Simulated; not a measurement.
# CsSn2Br5 (I4/mcm): the gap up the ladder of methods

What gap does each level of theory give for CsSn2Br5 (I4/mcm), and in what time?

Method: density functionals, hybrids and G0W0, plane waves, PAW.

**What was measured.**

- Gap 3.2 eV: optical gap from absorption edge; UV-vis absorption spectroscopy; film (“Versatile vapor phase deposition approach to cesium tin bromide materials CsSnBr3, CsSn2Br5 and Cs2SnBr6”, 2020, pmc:9055831).

Report form: the programs' logs are mostly left out.

In doubt: masses and optical values from hybrid runs of this build are listed as unsure (steps 7, 8), which bears on the screening that GW takes from such a start.

## (1) The structure

The structure is tetragonal, space group I4/mcm (No. 140). The conventional cell has a = 8.483 Å, b = 8.483 Å, c = 15.280 Å, α = 90.00°, β = 90.00°, γ = 90.00°. Nearest to Cs lie 10 Br at 3.69 to 3.82 Å. Nearest to Sn lie 4 Br at 2.74 to 3.11 Å. Br has 4 Sn at 3.11 Å and 2 Cs at 3.82 Å nearest. Nearest to Br lie 3 Sn at 2.74 to 3.50 Å and 2 Cs at 3.69 Å. Farther neighbours and most contacts between anions are not listed.

The cell and positions come from the Crystallography Open Database and are kept as given unless a step says otherwise. Spin-orbit coupling is left out unless a step names it. The default PAW set here is soft_2. Its files were made with PBE.

## (2) LDA on the 4×4×4 mesh

Levels along a band path and on the mesh show where this functional puts the band edges.

This step: DFT, LDA, plane waves, PAW.

File input.yaml:

```yaml
crystal:
  lattice:
    - [-4.2415, 4.2415, 7.64]
    - [4.2415, -4.2415, 7.64]
    - [4.2415, 4.2415, -7.64]
  atoms:
    - { symbol: Cs, position: [0.75, 0.75, 0.0] }
    - { symbol: Cs, position: [0.25, 0.25, 0.0] }
    - { symbol: Sn, position: [0.8191, 0.3191, 0.1382] }
    - { symbol: Sn, position: [0.3191, 0.1809, 0.5] }
    - { symbol: Sn, position: [0.1809, 0.6809, 0.8618] }
    - { symbol: Sn, position: [0.6809, 0.8191, 0.5] }
    - { symbol: Br, position: [0.5, 0.5, 0.0] }
    - { symbol: Br, position: [0.0, 0.0, 0.0] }
    - { symbol: Br, position: [0.7886, 0.2886, 0.8204] }
    - { symbol: Br, position: [0.2886, 0.4682, 0.5] }
    - { symbol: Br, position: [0.4682, 0.9682, 0.1796] }
    - { symbol: Br, position: [0.9682, 0.7886, 0.5] }
    - { symbol: Br, position: [0.7114, 0.5318, 0.5] }
    - { symbol: Br, position: [0.2114, 0.7114, 0.1796] }
    - { symbol: Br, position: [0.0318, 0.2114, 0.5] }
    - { symbol: Br, position: [0.5318, 0.0318, 0.8204] }
kpoints:
  mp_grid: { grid: [4, 4, 4] }
  band_path:
    path:
      - [[0.0, 0.0, 0.0], [0.0, 0.0, 0.5], [0.25, 0.25, 0.25], [0.0, 0.5, 0.0], [0.0, 0.0, 0.0], [0.5, 0.5, -0.5], [0.32705348, 0.67294652, -0.32705348]]
      - [[-0.32705348, 0.32705348, 0.32705348], [0.0, 0.0, 0.0]]
      - [[0.0, 0.0, 0.5], [-0.15410695, 0.15410695, 0.5]]
      - [[0.5, 0.5, -0.15410695], [0.5, 0.5, -0.5]]
    npoints: 10
hamiltonian:
  xc: lda
scf:
  occupations: { method: fermi_dirac, width: 0.02 }
  n_extra_bands: 9
output:
  eigenvalues: true
  write_density: true
  write_potential: true
  elf: true
  volumetric_format: npy
```

Command:

```console
$ dft run input.yaml --threads 3 --pin off --max-ram 92160MiB --backend cuda --events-out ev --progress --plain --runs-dir out --devices 1 --max-vram 13GiB  # rebuilt from the run's record
```

Elapsed: 9.7 s, on 1 × NVIDIA H100 80GB HBM3 (shared by 6 runs) with 3 threads of AMD EPYC 7R13 (Zen 3), shared host; peak memory 1.3 GiB; 14 s of CPU time.

This step gave:

```yaml
filled_bands: 72
gap: 2.242 eV
valence_top_at: k = (0.500, 0.500, -0.223)
conduction_bottom_at: M
least_direct_gap: 2.471 eV
```

Over mesh and path the gap is 2.242 eV, from k = (0.500, 0.500, -0.223) to k = (0.500, 0.500, -0.500). The least direct gap found is 2.471 eV, at k = (0.500, 0.500, -0.465). On the 4×4×4 mesh alone the same run gives 2.245 eV, so that mesh misses an edge of LDA: 2.245 − 2.242 = +0.003 eV.

## (3) LDA+SOC on the 4×4×4 mesh

This run has two-component orbitals with spin-orbit coupling.

This step: DFT, LDA with spin-orbit coupling, plane waves, PAW.

input.yaml, the sections that differ from step 2:

```yaml
kpoints:
  mp_grid: { grid: [4, 4, 4] }
  band_path:
    path:
      - [0.0, 0.0, 0.0]
      - [0.0, 0.0, 0.5]
      - [0.25, 0.25, 0.25]
      - [0.0, 0.5, 0.0]
      - [0.5, 0.5, -0.5]
      - [0.32705348, 0.67294652, -0.32705348]
      - [-0.32705348, 0.32705348, 0.32705348]
      - [-0.15410695, 0.15410695, 0.5]
      - [0.5, 0.5, -0.22328556]
      - [0.5, 0.5, -0.465410695]
    npoints: 1
scf:
  occupations: { method: fixed }
  n_extra_bands: 18
magnetization:
  noncollinear: true
  spin_orbit: true
output:
  eigenvalues: true
# crystal, hamiltonian: as in step 2
```

The job ended after 7.9 s (1 × NVIDIA H100 80GB HBM3 (shared by 6 runs) with 3 threads; peak memory 1.8 GiB).

Numbers from this step:

```
gap                  : 2.171 eV
valence top at       : k = (0.500, 0.500, -0.223)
conduction bottom at : M
least direct gap     : 2.348 eV
```

Over mesh and listed points the gap is 2.171 eV, from k = (0.500, 0.500, -0.223) to k = (0.500, 0.500, -0.500). The least direct gap found is 2.348 eV, at k = (0.500, 0.500, -0.500). On the 4×4×4 mesh alone the same run gives 2.174 eV, so that mesh misses an edge of LDA+SOC: 2.174 − 2.171 = +0.003 eV. LDA+SOC against LDA: 2.171 − 2.242 = −0.071 eV, with the same mesh, set of files (read in its fully relativistic form for the spin-orbit run) and cutoff, and both edges at the same k points. The spin-orbit run sees mesh and listed points alone, so its gap is an upper bound: the coupling can move an edge off these points, and the change over the zone, its sign included where it is small, is not known.

## (4) HSE06 on the 4×4×4 mesh

HSE06 mixes in a quarter of exact exchange at short range.

This step: DFT, HSE06, plane waves, PAW.

input.yaml, as its differences from that of step 3:

```diff
@@ -38,10 +38,11 @@
 hamiltonian:
-  xc: lda
+  xc: hse06
 scf:
   occupations: { method: fixed }
-  n_extra_bands: 18
-magnetization:
-  noncollinear: true
-  spin_orbit: true
+  n_extra_bands: 9
 output:
   eigenvalues: true
+  write_density: true
+  write_potential: true
+  elf: true
+  volumetric_format: npy
```

The job ended after 4.6 min (1 × NVIDIA H100 80GB HBM3 (shared by 6 runs) with 3 threads; peak memory 3 GiB; 11 min of CPU time).

Numbers from this step:

```
gap                     : 3.103 eV
valence top at          : k = (0.500, 0.500, -0.223)
conduction bottom at    : M
least direct gap        : 3.322 eV
exact-exchange fraction : 0.25
```

Over mesh and listed points the gap is 3.103 eV, from k = (0.500, 0.500, -0.223) to k = (0.500, 0.500, -0.500). The least direct gap found is 3.322 eV, at k = (0.500, 0.500, -0.500). On the 4×4×4 mesh alone the same run gives 3.107 eV, so that mesh misses an edge of HSE06: 3.107 − 3.103 = +0.004 eV. HSE06 against LDA: 3.103 − 2.242 = +0.861 eV, with the same mesh, files and cutoff, and both edges at the same k points.

## (5) PBE0 on the 4×4×4 mesh

PBE0 mixes in a quarter of exact exchange at all distances.

This step: DFT, PBE0, plane waves, PAW.

input.yaml, as its differences from that of step 4:

```diff
@@ -38,3 +38,3 @@
 hamiltonian:
-  xc: hse06
+  xc: pbe0
 scf:
```

The job ended after 4.8 min (1 × NVIDIA H100 80GB HBM3 (shared by 6 runs) with 3 threads; peak memory 3.1 GiB).

Numbers from this step:

```yaml
gap: 3.778 eV
valence_top_at: k = (0.500, 0.500, -0.223)
conduction_bottom_at: M
least_direct_gap: 3.999 eV
exact_exchange_fraction: 0.25
```

Over mesh and listed points the gap is 3.778 eV, from k = (0.500, 0.500, -0.223) to k = (0.500, 0.500, -0.500). The least direct gap found is 3.999 eV, at k = (0.500, 0.500, -0.500). On the 4×4×4 mesh alone the same run gives 3.782 eV, so that mesh misses an edge of PBE0: 3.782 − 3.778 = +0.004 eV. PBE0 against HSE06: 3.778 − 3.103 = +0.675 eV, with the same mesh, files and cutoff, and both edges at the same k points.

## (6) G0W0@LDA, 2×2×2 mesh, 1065 empty bands, screening to 90 eV

G0W0 replaces the xc potential by a self-energy built once from the orbitals of the start. Levels are corrected in the window of bands that the input names, at points of the mesh.

This step: G0W0 on LDA, plane waves, PAW.

input.yaml, as its differences from that of step 5:

```diff
@@ -23,26 +23,12 @@
 kpoints:
-  mp_grid: { grid: [4, 4, 4] }
-  band_path:
-    path:
-      - [0.0, 0.0, 0.0]
-      - [0.0, 0.0, 0.5]
-      - [0.25, 0.25, 0.25]
-      - [0.0, 0.5, 0.0]
-      - [0.5, 0.5, -0.5]
-      - [0.32705348, 0.67294652, -0.32705348]
-      - [-0.32705348, 0.32705348, 0.32705348]
-      - [-0.15410695, 0.15410695, 0.5]
-      - [0.5, 0.5, -0.22328556]
-      - [0.5, 0.5, -0.465410695]
-    npoints: 1
+  mp_grid: { grid: [2, 2, 2] }
 hamiltonian:
-  xc: pbe0
+  xc: lda
 scf:
   occupations: { method: fixed }
-  n_extra_bands: 9
-output:
-  eigenvalues: true
-  write_density: true
-  write_potential: true
-  elf: true
-  volumetric_format: npy
+gw:
+  n_empty_bands: 1065
+  ecut_chi: 90.0
+  qp_bands: [v4, c4]
+  qp_kpoints: band_edges
+  screening: { model: contour_deformation }
```

It took 31 s on 1 × NVIDIA H100 80GB HBM3 (shared by 6 runs) with 3 threads; peak memory 3.2 GiB; 44 s of CPU time.

Numbers from this step:

| Item | Value |
| --- | --- |
| bands summed | 1137 |
| RPA ε∞ on this mesh (eigenvalues) | 3.628, 5.141, 5.141 |
| plane waves in the screening matrix | 1071 |
| G0W0 gap over the corrected points | 3.569 eV |
| k of the valence top | 0, 0, -0.5 |
| k of the conduction bottom | -0.5, -0.5, -0.5 |
| starting gap on the mesh | 2.291 eV |
| Z at the valence top | 0.7621 |
| Z at the conduction bottom | 0.7891 |
| least direct G0W0 gap over the corrected points | 3.753 eV |

Over all 4 irreducible mesh points the G0W0 gap is 3.569 eV, from k = (0.000, 0.000, -0.500) to k = (-0.500, -0.500, -0.500). The LDA gap of this run on the mesh is 2.291 eV. Other states bound it: the two that bound the G0W0 gap lie 2.314 eV apart in LDA, so state for state the correction is 3.569 − 2.314 = +1.255 eV, while gap against gap it is 3.569 − 2.291 = +1.278 eV.

## (7) G0W0@HSE06, 2×2×2 mesh, 1065 empty bands, screening to 90 eV

This step: G0W0 on HSE06, plane waves, PAW.

input.yaml, as its differences from that of step 6:

```diff
@@ -25,3 +25,3 @@
 hamiltonian:
-  xc: lda
+  xc: hse06
 scf:
```

It took 2.9 min on 1 × NVIDIA H100 80GB HBM3 (shared by 6 runs) with 3 threads; peak memory 3.5 GiB.

Numbers from this step:

```
bands summed                                    : 1137
RPA ε∞ on this mesh (eigenvalues)               : 3.076, 3.997, 3.997
plane waves in the screening matrix             : 1071
G0W0 gap over the corrected points              : 3.985 eV
k of the valence top                            : 0, 0, -0.5
k of the conduction bottom                      : -0.5, -0.5, -0.5
starting gap on the mesh                        : 3.166 eV
Z at the valence top                            : 0.7981
Z at the conduction bottom                      : 0.8184
least direct G0W0 gap over the corrected points : 4.175 eV
```

Over all 4 irreducible mesh points the G0W0 gap is 3.985 eV, from k = (0.000, 0.000, -0.500) to k = (-0.500, -0.500, -0.500). The HSE06 gap of this run on the mesh is 3.166 eV. The two states that bound the G0W0 gap lie that far apart at the start, so the correction of the gap is 3.985 − 3.166 = +0.819 eV. G0W0@HSE06 against G0W0@LDA with 1137 bands: 3.985 − 3.569 = +0.416 eV, with the same mesh, files and cutoffs, and both edges at the same k points.

## (8) G0W0@PBE0, 2×2×2 mesh, 1065 empty bands, screening to 90 eV

This step: G0W0 on PBE0, plane waves, PAW.

input.yaml, as its differences from that of step 7:

```diff
@@ -25,3 +25,3 @@
 hamiltonian:
-  xc: hse06
+  xc: pbe0
 scf:
```

Elapsed: 2.9 min, on 1 × NVIDIA H100 80GB HBM3 (shared by 6 runs) with 3 threads; peak memory 3.6 GiB.

This step gave:

```yaml
bands_summed: 1137
rpa_eps_infinity_on_this_mesh_eigenvalues: 2.934, 3.686, 3.686
plane_waves_in_the_screening_matrix: 1071
g0w0_gap_over_the_corrected_points: 4.195 eV
k_of_the_valence_top: 0, 0, -0.5
k_of_the_conduction_bottom: -0.5, -0.5, -0.5
starting_gap_on_the_mesh: 3.848 eV
z_at_the_valence_top: 0.8131
z_at_the_conduction_bottom: 0.8315
least_direct_g0w0_gap_over_the_corrected_points: 4.385 eV
```

Over all 4 irreducible mesh points the G0W0 gap is 4.195 eV, from k = (0.000, 0.000, -0.500) to k = (-0.500, -0.500, -0.500). The PBE0 gap of this run on the mesh is 3.848 eV. The two states that bound the G0W0 gap lie that far apart at the start, so the correction of the gap is 4.195 − 3.848 = +0.347 eV. G0W0@PBE0 against G0W0@HSE06 with 1137 bands: 4.195 − 3.985 = +0.210 eV, with the same mesh, files and cutoffs, and both edges at the same k points.

(Part 1 of 2 ends here.)

[Paths, hosts, dates, memory and timing lines, banners, echoed tables and standing remarks are left out of the program output.]

[Logs are printed without paths, hosts, clocks, repeated set-up lines and the standing remarks that a program may print on its own settings, such as how far it seeks lower states.]

[Runs of the session that timed out or met a known fault of the program may be left out.]

[Cells called generated may have been cut or substituted from an entry of the Crystallography Open Database or the Materials Project.]

[Hosts, paths, dates, database ids (printed as entryN), source tags and the programs' standing remarks are cut or masked in the printed files.]

[Where an RPA ε∞ is given, it is that of the G0W0 mesh and is not shown converged in it. Names of k-points follow the symmetry that the program found, which can be lower than the space group named. Band edges on a path are those of the sampled points; other points can move an edge, and change direct to indirect where valleys lie close.]

[Hybrid gaps are those of their k-mesh and are not shown converged in it.]
